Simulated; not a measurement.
Entries from a set of simulations; values are calculated unless marked as measured.

```
! title: Magnetic state of TaCo2 from several starts
! method: PBEsol; plane-wave spin-polarised DFT, collinear, default PAW files, self-consistent single point (and 2 further levels or steps)
! program: unnamed code
! settings of one run: cutoff 420 eV, 10×10×10 k-mesh, Fermi-Dirac occupations, smearing width 0.05 eV, start orbitals atoms, PAW set soft 2
! cost: 6 runs, 63 min in all on 4 threads of Arm Neoverse V1, shared host (the runs of this entry)
! notes: The run is spin-polarised, with a total moment of 1.23 μB a cell. Functional: PBEsol. Moments collapse or turn in other orders of this system. The cell is a database entry; whether it is the phase that this substance takes at low temperature was not checked, so the results belong to this structure alone.
! lowest state found: ferromagnetic (initial ferro ++++)
! largest site moment in that state: 0.334 μB
! net moment a cell in that state: 1.23 μB
CELL_PARAMETERS angstrom
0.00000 3.35500 3.35500
3.35500 0.00000 3.35500
3.35500 3.35500 0.00000
ATOMIC_POSITIONS crystal
Ta 0.00000 0.00000 0.00000
Ta 0.25000 0.25000 0.25000
Co 0.62500 0.62500 0.62500
Co 0.12500 0.62500 0.62500
Co 0.62500 0.62500 0.12500
Co 0.62500 0.12500 0.62500
```

[Logs and program files are shortened in this print: banners, set-up blocks, solver, clock and traceback lines can be left out without a mark of their own.]

[Logs are printed without paths, hosts, clocks, repeated set-up lines and the standing remarks that a program may print on its own settings, such as how far it seeks lower states.]

[Hosts, paths, dates, database ids (printed as entryN), source tags and the programs' standing remarks are cut or masked in the printed files.]

[Where a cell is said to come from a database of computed structures, the database is the Materials Project.]
